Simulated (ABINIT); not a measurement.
# CsNbN2 (Fd-3m): G0W0 with ABINIT, start to end, part 2 of 3

How does a plane-wave GW calculation on CsNbN2 (Fd-3m) run from the first input to the gap?

ABINIT 10.8.3; PBEsol and many-body steps on it, plane waves. Known limits of the many-body steps: not at the basis limit; no spin-orbit coupling; coarse k mesh.

So far. Step 2 (Ground state): The gap is indirect, with the least direct gap 0.013 eV higher.

## Step 3: Bands along the symmetry lines

Level of this step: DFT, PBEsol, plane waves, norm-conserving pseudopotentials (ABINIT).

The cheap functional maps the bands first; the places of the edges decide which points the dearer methods must see.

The input, run.abi:

```
acell 3*1.0 Angstrom
rprim 
  -0.000000000000 4.481159291200 4.481159291200
  4.481159291200 -0.000000000000 4.481159291200
  4.481159291200 4.481159291200 -0.000000000000
ntypat 3
znucl 55 41 7
natom 8
typat 1 1 2 2 3 3 3 3
xred 
  0.250000000000 0.250000000000 0.250000000000
  0.000000000000 -0.000000000000 0.000000000000
  0.750000000000 0.750000000000 0.750000000000
  0.500000000000 0.500000000000 0.500000000000
  0.625000000000 0.625000000000 0.625000000000
  0.125000000000 0.625000000000 0.625000000000
  0.625000000000 0.125000000000 0.625000000000
  0.625000000000 0.625000000000 0.125000000000
pp_dirpath "pseudos"
pseudos "Cs.upf, Nb.upf, N.upf"
ecut 37
iscf -2
irdden 1
kptopt 0
nkpt 26
kpt 
  0.00000000 0.00000000 0.00000000
  0.12500000 0.00000000 0.12500000
  0.25000000 0.00000000 0.25000000
  0.37500000 0.00000000 0.37500000
  0.50000000 0.00000000 0.50000000
  0.53125000 0.06250000 0.53125000
  0.56250000 0.12500000 0.56250000
  0.59375000 0.18750000 0.59375000
  0.62500000 0.25000000 0.62500000
  0.37500000 0.37500000 0.75000000
  0.28125000 0.28125000 0.56250000
  0.18750000 0.18750000 0.37500000
  0.09375000 0.09375000 0.18750000
  0.00000000 0.00000000 0.00000000
  0.12500000 0.12500000 0.12500000
  0.25000000 0.25000000 0.25000000
  0.37500000 0.37500000 0.37500000
  0.50000000 0.50000000 0.50000000
  0.50000000 0.43750000 0.56250000
  0.50000000 0.37500000 0.62500000
  0.50000000 0.31250000 0.68750000
  0.50000000 0.25000000 0.75000000
  0.50000000 0.18750000 0.68750000
  0.50000000 0.12500000 0.62500000
  0.50000000 0.06250000 0.56250000
  0.50000000 0.00000000 0.50000000
istwfk *1
nband 39
nbdbuf 2
tolwfr 1e-08
nstep 40
prtwf 0
prtvol 0
indata_prefix "in"
outdata_prefix "out"
tmpdata_prefix "tmp"
```

Command:

```sh
$ OMP_NUM_THREADS=1 mpirun -n 4 abinit run.abi > log
```

Numbers of over 12 decimals in the logs are rounded to 6 here.

Log:

```text
.Version 10.8.3 of ABINIT. v10.8.2 released Aug 2026.

 Symmetries : space group Fd -3 m (#227); Bravais cF (face-center cubic)
[... echo of the input left out ...]
== DATASET  1 ==================================================================
-   mpi_nproc: 4, omp_nthreads: 1 (-1 if OMP is not activated)

--- !DatasetInfo
iteration_state: {dtset: 1, }
dimensions: {natom: 8, nkpt: 26, mband: 39, nsppol: 1, nspinor: 1, nspden: 1, mpw: 13116, }
cutoff_energies: {ecut:  37.0, pawecutdg:  -1.0, }
electrons: {nelect:   6.40000000E+01, charge:   0.00000000E+00, occopt:   1.00000000E+00, tsmear:   1.00000000E-02, }

 Real(R)+Recip(G) space primitive vectors, cartesian coordinates (Bohr,Bohr^-1):
 R(1)=  0.0000000  8.4681638  8.4681638  G(1)= -0.0590447  0.0590447  0.0590447
 R(2)=  8.4681638  0.0000000  8.4681638  G(2)=  0.0590447 -0.0590447  0.0590447
 R(3)=  8.4681638  8.4681638  0.0000000  G(3)=  0.0590447  0.0590447 -0.0590447
 Unit cell volume ucvol=  1.2145006E+03 bohr^3
 Angles (23,13,12)=  6.00000000E+01  6.00000000E+01  6.00000000E+01 degrees

 getcut: wavevector=  0.0000  0.0000  0.0000  ngfft=  72  72  72
         ecut(hartree)=     37.000   => boxcut(ratio)=   2.19565

--- Pseudopotential description ------------------------------------------------
- Cs Generated using ONCVPSP code by D. R. Hamann
- 55.00000   9.00000  180301                  znucl, zion, pspdat
12 -116133 3 -1 2384                          pspcod,pspxc,lmax,lloc,mmax
     nproj     2     2     2     2
  pspatm : epsatm=   22.12462466
         --- l  ekb(1:nproj) -->
             0    6.214110    0.767882
             1    6.311966    0.793598
             2    3.769790    0.913105
[...]
pspatm: atomic psp has been read  and splines computed

- Nb Generated using ONCVPSP code by D. R. Hamann
- 41.00000  13.00000  180301                  znucl, zion, pspdat
12 -116133 2 -1 1660                          pspcod,pspxc,lmax,lloc,mmax
     nproj     2     2     2     0
  pspatm : epsatm=   15.66753918
         --- l  ekb(1:nproj) -->
[...]
pspatm: atomic psp has been read  and splines computed

- N Generated using ONCVPSP code by D. R. Hamann
-  7.00000   5.00000  180301                  znucl, zion, pspdat
12 -116133 1 -1 1058                          pspcod,pspxc,lmax,lloc,mmax
     nproj     2     2     0     0
  pspatm : epsatm=    5.26508482
         --- l  ekb(1:nproj) -->
[...]
pspatm: atomic psp has been read  and splines computed

--------------------------------------------------------------------------------

================================================================================
 prteigrs : about to open file out_EIG
 Non-SCF case, kpt    1 (  0.00000  0.00000  0.00000), residuals and eigenvalues=
  8.02E-09  7.09E-09  5.10E-09  6.65E-09  7.15E-09  6.48E-09  6.55E-09  7.84E-09
[...]
--- !ResultsGS
iteration_state: {dtset: 1, }
comment   : Summary of ground state results
lattice_vectors:
- [ -0.0000000,   8.4681638,   8.4681638, ]
- [  8.4681638,  -0.0000000,   8.4681638, ]
- [  8.4681638,   8.4681638,  -0.0000000, ]
lattice_lengths: [  11.97579,   11.97579,   11.97579, ]
lattice_angles: [ 60.000,  60.000,  60.000, ] # degrees, (23, 13, 12)
lattice_volume:   1.2145006E+03
convergence: {deltae:  0.000E+00, res2:  0.000E+00, residm:  9.998E-09, diffor:  0.000E+00, }
etotal    :  -2.12841766E+02
entropy   :   0.00000000E+00
fermie    :   1.83061539E-01
cartesian_stress_tensor: null
pressure_GPa: null
xred      :
- [  2.5000E-01,   2.5000E-01,   2.5000E-01, Cs]
- [  0.0000E+00,   0.0000E+00,   0.0000E+00, Cs]
- [  7.5000E-01,   7.5000E-01,   7.5000E-01, Nb]
- [  5.0000E-01,   5.0000E-01,   5.0000E-01, Nb]
- [  6.2500E-01,   6.2500E-01,   6.2500E-01,  N]
- [  1.2500E-01,   6.2500E-01,   6.2500E-01,  N]
- [  6.2500E-01,   1.2500E-01,   6.2500E-01,  N]
- [  6.2500E-01,   6.2500E-01,   1.2500E-01,  N]
cartesian_forces: null
force_length_stats: {min: null, max: null, mean: null, }

 Integrated electronic density in atomic spheres:
 ------------------------------------------------
 Atom  Sphere_radius  Integrated_density
[...]
================================================================================

 ----iterations are completed or convergence reached----

 Mean square residual over all n,k,spin=   69.612E-10; max=  99.980E-10
 reduced coordinates (array xred) for    8 atoms
[...]
0.625000000000      0.125000000000      0.625000000000
       0.625000000000      0.625000000000      0.125000000000

 cartesian coordinates (angstrom) at end:
    1      2.240580     2.240580     2.240580
    2      0.000000     0.000000     0.000000
    3      6.721739     6.721739     6.721739
[...]
7      3.360869     5.601449     3.360869
    8      3.360869     3.360869     5.601449
 length scales=  1.889726125908  1.889726125908  1.889726125908 bohr
              =  1.000000000000  1.000000000000  1.000000000000 angstroms
 prteigrs : about to open file out_EIG
 Eigenvalues (hartree) for nkpt=  26  k points:
 kpt#   1, nband= 39, wtk=  1.00000, kpt=  0.0000  0.0000  0.0000 (reduced coord)
[...]
kpt#   2, nband= 39, wtk=  1.00000, kpt=  0.1250  0.0000  0.1250 (reduced coord)
[...]
kpt#   3, nband= 39, wtk=  1.00000, kpt=  0.2500  0.0000  0.2500 (reduced coord)
[...]
kpt#  25, nband= 39, wtk=  1.00000, kpt=  0.5000  0.0625  0.5625 (reduced coord)
[...]
0.28513    0.28513    0.33113    0.33113    0.33811    0.33813    0.34711
 kpt#  26, nband= 39, wtk=  1.00000, kpt=  0.5000  0.0000  0.5000 (reduced coord)
[...]
-0.13034   -0.13034   -0.11369   -0.11369    0.05602    0.05602    0.06436    0.06436
   0.09099    0.09099    0.09579    0.09579    0.11695    0.11695    0.16541    0.16541
   0.28358    0.28358    0.33206    0.33206    0.33719    0.33719    0.34822

== END DATASET(S) ==============================================================
================================================================================

 -outvars: echo values of variables after computation  --------
            nband          39
             nkpt          26
          spgroup         227
 [... the other variables as echoed above ...]

 Calculation completed.
```

It took 3.2 min on 4 MPI ranks of Arm Neoverse V1, shared host; peak memory 0.61 GiB.

This step gave:

| Property | Result |
| --- | --- |
| gap | 1.589 eV |
| k of the valence top | 0.5, 0.5, 0.5 |
| k of the conduction bottom | 0, 0, 0 |
| least direct gap | 1.602 eV |

The gap is 1.589 eV, as in the run before at this level.

The electronic bands at the labelled points (eV, zero at the top of the highest filled band):

| point | band 29 | band 30 | band 31 | band 32 | band 33 | band 34 | band 35 | band 36 |
| --- | --- | --- | --- | --- | --- | --- | --- | --- |
| Γ | -1.21 | -0.01 | -0.01 | -0.01 | 1.59 | 1.59 | 2.46 | 2.46 |
| halfway | -1.46 | -1.09 | -0.35 | -0.35 | 2.04 | 2.73 | 2.84 | 3.52 |
| X | -1.80 | -1.80 | -0.48 | -0.48 | 2.74 | 2.74 | 4.05 | 4.05 |
| halfway | -1.72 | -1.72 | -0.63 | -0.48 | 2.69 | 2.94 | 3.97 | 4.11 |
| U | -1.56 | -1.53 | -0.96 | -0.47 | 2.58 | 3.39 | 3.90 | 3.92 |
| jump to K | -1.56 | -1.53 | -0.96 | -0.47 | 2.58 | 3.39 | 3.90 | 3.92 |
| halfway | -1.37 | -0.95 | -0.61 | -0.30 | 2.15 | 2.45 | 3.01 | 3.42 |
| Γ | -1.21 | -0.01 | -0.01 | -0.01 | 1.59 | 1.59 | 2.46 | 2.46 |
| halfway | -1.49 | -0.64 | -0.64 | -0.01 | 1.97 | 1.97 | 3.19 | 3.21 |
| L | -1.95 | -0.89 | -0.89 | 0.00 | 2.08 | 2.08 | 3.56 | 4.27 |
| halfway | -1.53 | -1.20 | -1.00 | -0.41 | 2.40 | 2.90 | 3.59 | 4.14 |
| W | -1.50 | -1.50 | -0.79 | -0.79 | 3.08 | 3.08 | 3.88 | 3.88 |
| halfway | -1.66 | -1.66 | -0.62 | -0.62 | 2.89 | 2.89 | 3.98 | 3.98 |
| X | -1.80 | -1.80 | -0.48 | -0.48 | 2.74 | 2.74 | 4.05 | 4.05 |

## Step 4: Empty states on the mesh, 2×2×2 mesh, 275 bands

The sums over transitions need many empty states on a uniform mesh; this step solves for them.

The input, run.abi:

```
acell 3*1.0 Angstrom
rprim 
  -0.000000000000 4.481159291200 4.481159291200
  4.481159291200 -0.000000000000 4.481159291200
  4.481159291200 4.481159291200 -0.000000000000
ntypat 3
znucl 55 41 7
natom 8
typat 1 1 2 2 3 3 3 3
xred 
  0.250000000000 0.250000000000 0.250000000000
  0.000000000000 -0.000000000000 0.000000000000
  0.750000000000 0.750000000000 0.750000000000
  0.500000000000 0.500000000000 0.500000000000
  0.625000000000 0.625000000000 0.625000000000
  0.125000000000 0.625000000000 0.625000000000
  0.625000000000 0.125000000000 0.625000000000
  0.625000000000 0.625000000000 0.125000000000
pp_dirpath "pseudos"
pseudos "Cs.upf, Nb.upf, N.upf"
ecut 37
ngkpt 2 2 2
nshiftk 1
shiftk 0 0 0
kptopt 1
chksymbreak 0
iscf -2
irdden 1
istwfk *1
nband 275
nbdbuf 24
tolwfr 1e-09
nstep 60
prtvol 0
indata_prefix "in"
outdata_prefix "out"
tmpdata_prefix "tmp"
```

Command:

```sh
$ OMP_NUM_THREADS=1 mpirun -n 3 abinit run.abi > log
```

Log:

```text
.Version 10.8.3 of ABINIT. v10.8.2 released Aug 2026.

 Symmetries : space group Fd -3 m (#227); Bravais cF (face-center cubic)
[... echo of the input left out ...]
== DATASET  1 ==================================================================
-   mpi_nproc: 3, omp_nthreads: 1 (-1 if OMP is not activated)

--- !DatasetInfo
iteration_state: {dtset: 1, }
dimensions: {natom: 8, nkpt: 3, mband: 275, nsppol: 1, nspinor: 1, nspden: 1, mpw: 13107, }
cutoff_energies: {ecut:  37.0, pawecutdg:  -1.0, }
electrons: {nelect:   6.40000000E+01, charge:   0.00000000E+00, occopt:   1.00000000E+00, tsmear:   1.00000000E-02, }

 Real(R)+Recip(G) space primitive vectors, cartesian coordinates (Bohr,Bohr^-1):
 R(1)=  0.0000000  8.4681638  8.4681638  G(1)= -0.0590447  0.0590447  0.0590447
 R(2)=  8.4681638  0.0000000  8.4681638  G(2)=  0.0590447 -0.0590447  0.0590447
 R(3)=  8.4681638  8.4681638  0.0000000  G(3)=  0.0590447  0.0590447 -0.0590447
 Unit cell volume ucvol=  1.2145006E+03 bohr^3
 Angles (23,13,12)=  6.00000000E+01  6.00000000E+01  6.00000000E+01 degrees

 getcut: wavevector=  0.0000  0.0000  0.0000  ngfft=  72  72  72
         ecut(hartree)=     37.000   => boxcut(ratio)=   2.19565

--- Pseudopotential description ------------------------------------------------
- Cs Generated using ONCVPSP code by D. R. Hamann
- 55.00000   9.00000  180301                  znucl, zion, pspdat
12 -116133 3 -1 2384                          pspcod,pspxc,lmax,lloc,mmax
     nproj     2     2     2     2
  pspatm : epsatm=   22.12462466
         --- l  ekb(1:nproj) -->
             0    6.214110    0.767882
             1    6.311966    0.793598
             2    3.769790    0.913105
[...]
pspatm: atomic psp has been read  and splines computed

- Nb Generated using ONCVPSP code by D. R. Hamann
- 41.00000  13.00000  180301                  znucl, zion, pspdat
12 -116133 2 -1 1660                          pspcod,pspxc,lmax,lloc,mmax
     nproj     2     2     2     0
  pspatm : epsatm=   15.66753918
         --- l  ekb(1:nproj) -->
[...]
pspatm: atomic psp has been read  and splines computed

- N Generated using ONCVPSP code by D. R. Hamann
-  7.00000   5.00000  180301                  znucl, zion, pspdat
12 -116133 1 -1 1058                          pspcod,pspxc,lmax,lloc,mmax
     nproj     2     2     0     0
  pspatm : epsatm=    5.26508482
         --- l  ekb(1:nproj) -->
[...]
pspatm: atomic psp has been read  and splines computed

--------------------------------------------------------------------------------

================================================================================
 prteigrs : about to open file out_EIG
 Non-SCF case, kpt    1 (  0.00000  0.00000  0.00000), residuals and eigenvalues=
  5.22E-10  6.15E-10  2.46E-10  2.63E-10  4.34E-10  1.69E-10  2.44E-10  8.47E-10
[...]
2.22E-10  2.24E-10  2.28E-10  2.75E-10  3.27E-10  3.65E-10  5.45E-10  1.78E-10
[...]
-1.8081E+00 -1.8080E+00 -9.3781E-01 -9.3781E-01 -9.3781E-01 -9.3528E-01
 -9.3528E-01 -9.3528E-01 -6.1977E-01 -6.1032E-01 -2.8203E-01 -2.5294E-01
 -2.5294E-01 -2.5294E-01 -1.4169E-01 -1.4169E-01 -1.4169E-01 -1.2250E-01
[...]
2.3006E+00  2.3006E+00  2.3134E+00  2.3134E+00  2.3315E+00  2.3315E+00
  2.3315E+00  2.3730E+00  2.3733E+00  2.3742E+00  2.3764E+00  2.3768E+00
  2.3780E+00  2.3818E+00  2.3820E+00  2.3828E+00  2.3835E+00
 prteigrs : prtvol=0 or 1, do not print more k-points.

--- !ResultsGS
iteration_state: {dtset: 1, }
comment   : Summary of ground state results
lattice_vectors:
- [ -0.0000000,   8.4681638,   8.4681638, ]
- [  8.4681638,  -0.0000000,   8.4681638, ]
- [  8.4681638,   8.4681638,  -0.0000000, ]
lattice_lengths: [  11.97579,   11.97579,   11.97579, ]
lattice_angles: [ 60.000,  60.000,  60.000, ] # degrees, (23, 13, 12)
lattice_volume:   1.2145006E+03
convergence: {deltae:  0.000E+00, res2:  0.000E+00, residm:  9.899E-10, diffor:  0.000E+00, }
etotal    :  -2.12841766E+02
entropy   :   0.00000000E+00
fermie    :   1.83061539E-01
cartesian_stress_tensor: null
pressure_GPa: null
xred      :
- [  2.5000E-01,   2.5000E-01,   2.5000E-01, Cs]
- [  0.0000E+00,   0.0000E+00,   0.0000E+00, Cs]
- [  7.5000E-01,   7.5000E-01,   7.5000E-01, Nb]
- [  5.0000E-01,   5.0000E-01,   5.0000E-01, Nb]
- [  6.2500E-01,   6.2500E-01,   6.2500E-01,  N]
- [  1.2500E-01,   6.2500E-01,   6.2500E-01,  N]
- [  6.2500E-01,   1.2500E-01,   6.2500E-01,  N]
- [  6.2500E-01,   6.2500E-01,   1.2500E-01,  N]
cartesian_forces: null
force_length_stats: {min: null, max: null, mean: null, }

 Integrated electronic density in atomic spheres:
 ------------------------------------------------
 Atom  Sphere_radius  Integrated_density
[...]
================================================================================

 ----iterations are completed or convergence reached----

 Mean square residual over all n,k,spin=   45.281E-11; max=  98.985E-11
 reduced coordinates (array xred) for    8 atoms
[...]
0.625000000000      0.625000000000      0.125000000000

 cartesian coordinates (angstrom) at end:
    1      2.240580     2.240580     2.240580
    2      0.000000     0.000000     0.000000
    3      6.721739     6.721739     6.721739
[...]
7      3.360869     5.601449     3.360869
    8      3.360869     3.360869     5.601449
 length scales=  1.889726125908  1.889726125908  1.889726125908 bohr
              =  1.000000000000  1.000000000000  1.000000000000 angstroms
 prteigrs : about to open file out_EIG
 Eigenvalues (hartree) for nkpt=   3  k points:
 kpt#   1, nband=275, wtk=  0.12500, kpt=  0.0000  0.0000  0.0000 (reduced coord)
[...]
2.29059    2.30064    2.30064    2.30064    2.31342    2.31342    2.33146    2.33146
   2.33147    2.37296    2.37326    2.37416    2.37641    2.37678    2.37803    2.38176
   2.38199    2.38279    2.38352
 prteigrs : prtvol=0 or 1, do not print more k-points.

== END DATASET(S) ==============================================================
================================================================================

 -outvars: echo values of variables after computation  --------
            nband         275
             nkpt           3
          spgroup         227
 [... the other variables as echoed above ...]

 Calculation completed.
```

Wall time 4.4 min (3 MPI ranks); peak memory 0.52 GiB; 13 min of CPU time.

Numbers from this step:

```
gap                                                           : 1.589 eV
k of the valence top                                          : 0.5, 0, 0
k of the conduction bottom                                    : 0, 0, 0
least direct gap                                              : 1.602 eV
k points computed                                             : 3
lowest point of the top converged band, above the valence top : 55.3820 eV
```

On this mesh the gap is 1.589 eV.

## Step 5: Screening, 2×2×2 mesh, 251 bands, screening to 130.6 eV

The RPA dielectric matrix is built and inverted for each q.

This step: RPA screening on PBEsol, plane waves, norm-conserving pseudopotentials.

run.abi, as its differences from that of step 4:

```diff
@@ -26,10 +26,11 @@
 chksymbreak 0
-iscf -2
-irdden 1
 istwfk *1
-nband 275
-nbdbuf 24
-tolwfr 1e-09
-nstep 60
-prtvol 0
+occopt 1
+irdwfk 1
+optdriver 3
+nband 251
+ecuteps 4.8
+inclvkb 2
+awtr 1
+symchi 1
 indata_prefix "in"
```

Command:

```sh
$ OMP_NUM_THREADS=1 mpirun -n 4 abinit run.abi > log
```

Log:

```text
.Version 10.8.3 of ABINIT. v10.8.2 released Aug 2026.

 Symmetries : space group Fd -3 m (#227); Bravais cF (face-center cubic)
[... echo of the input left out ...]
== DATASET  1 ==================================================================
-   mpi_nproc: 4, omp_nthreads: 1 (-1 if OMP is not activated)

--- !DatasetInfo
iteration_state: {dtset: 1, }
dimensions: {natom: 8, nkpt: 3, mband: 251, nsppol: 1, nspinor: 1, nspden: 1, mpw: 13107, }
cutoff_energies: {ecut:  37.0, pawecutdg:  -1.0, }
electrons: {nelect:   6.40000000E+01, charge:   0.00000000E+00, occopt:   1.00000000E+00, tsmear:   1.00000000E-02, }

 SCREENING: Calculation of the susceptibility and dielectric matrices

 Based on a program developped by R.W. Godby, V. Olevano, G. Onida, and L. Reining.
 Incorporated in ABINIT by V. Olevano, G.-M. Rignanese, and M. Torrent.
.Using double precision arithmetic ; gwpc =  8

[... cell and pseudopotentials left out ...]
--------------------------------------------------------------------------------

 ==== K-mesh for the wavefunctions ====
 Number of points in the irreducible wedge :     3
[... list of points left out ...]
 Together with 48 symmetry operations and time-reversal symmetry
 yields     8 points in the full Brillouin Zone.

 ==== Q-mesh for the screening function ====
 Number of points in the irreducible wedge :     3
[... list of points left out ...]
 Together with 48 symmetry operations and time-reversal symmetry
 yields     8 points in the full Brillouin Zone.

 setmesh: FFT mesh size selected  =    48x   48x   48
          total number of points  =       110592

 vcoul_init : cutoff-mode = AUXILIARY_FUNCTION
 q-points for optical limit:   1
     1)      0.000010    0.000020    0.000030

- screening: taking advantage of time-reversal symmetry
- Maximum band index for partially occupied states nbvw = 32
- Remaining bands to be divided among processors   nbcw = 219
- Number of bands treated by each node ~54

 Number of electrons calculated from density =   64.0000; Expected =   64.0000
 average of density, n =  0.052697
 r_s =    1.6547
 omega_plasma =   22.1435 [eV]

 calculating chi0 at frequencies [eV] :
  1    0.000000E+00    0.000000E+00
  2    0.000000E+00    2.214352E+01

--------------------------------------------------------------------------------
  q-point number  1        q = ( 0.000000, 0.000000, 0.000000) [r.l.u.]
--------------------------------------------------------------------------------
[... chi0 elements left out ...]
 For q-point:  0.000010 0.000020 0.000030
  dielectric constant =  13.5244
  dielectric constant without local fields =  14.7400

  Average fulfillment of the sum rule on Im[epsilon] for q-point    1 :     74.37  [%]
[... wings left out ...]
  q-point number  2        q = ( 0.500000, 0.000000, 0.000000) [r.l.u.]
--------------------------------------------------------------------------------
[... chi0 elements left out ...]
  Average fulfillment of the sum rule on Im[epsilon] for q-point    2 :     79.30  [%]

 [... 1 further q-points ...]
```

It took 2.2 min on 4 MPI ranks; peak memory 3.3 GiB; 8.8 min of CPU time.

Numbers from this step:

```
ε∞ with local fields, on this mesh, along the program's q direction : 13.52
the same without local fields                                       : 14.74
plasma frequency                                                    : 22.14 eV
plane waves in the screening matrix                                 : 609
```

Local fields lower ε∞ by 8 %. On a Γ-centred mesh this coarse the value itself is usually too large, while a short band sum pulls it down.

(Part 2 of 3 ends here.)

[Paths, hosts, dates, memory and timing lines, banners, echoed tables and standing remarks are left out of the program output.]

[Logs are printed without paths, hosts, clocks, repeated set-up lines and the standing remarks that a program may print on its own settings, such as how far it seeks lower states.]

[Runs of the session that timed out or met a known fault of the program may be left out.]

[Hosts, paths, dates, database ids (printed as entryN), source tags and the programs' standing remarks are cut or masked in the printed files.]

[G0W0 gaps are taken among the corrected bands and points alone; a level outside them can change the order at an edge.]

[Where the unnamed code stands beside ABINIT at settings called matched, ABINIT's density can come from a denser mesh and the files from another edition; pairs whose starting gaps differed by over 0.03 eV were left out, so agreement reads better than it is.]
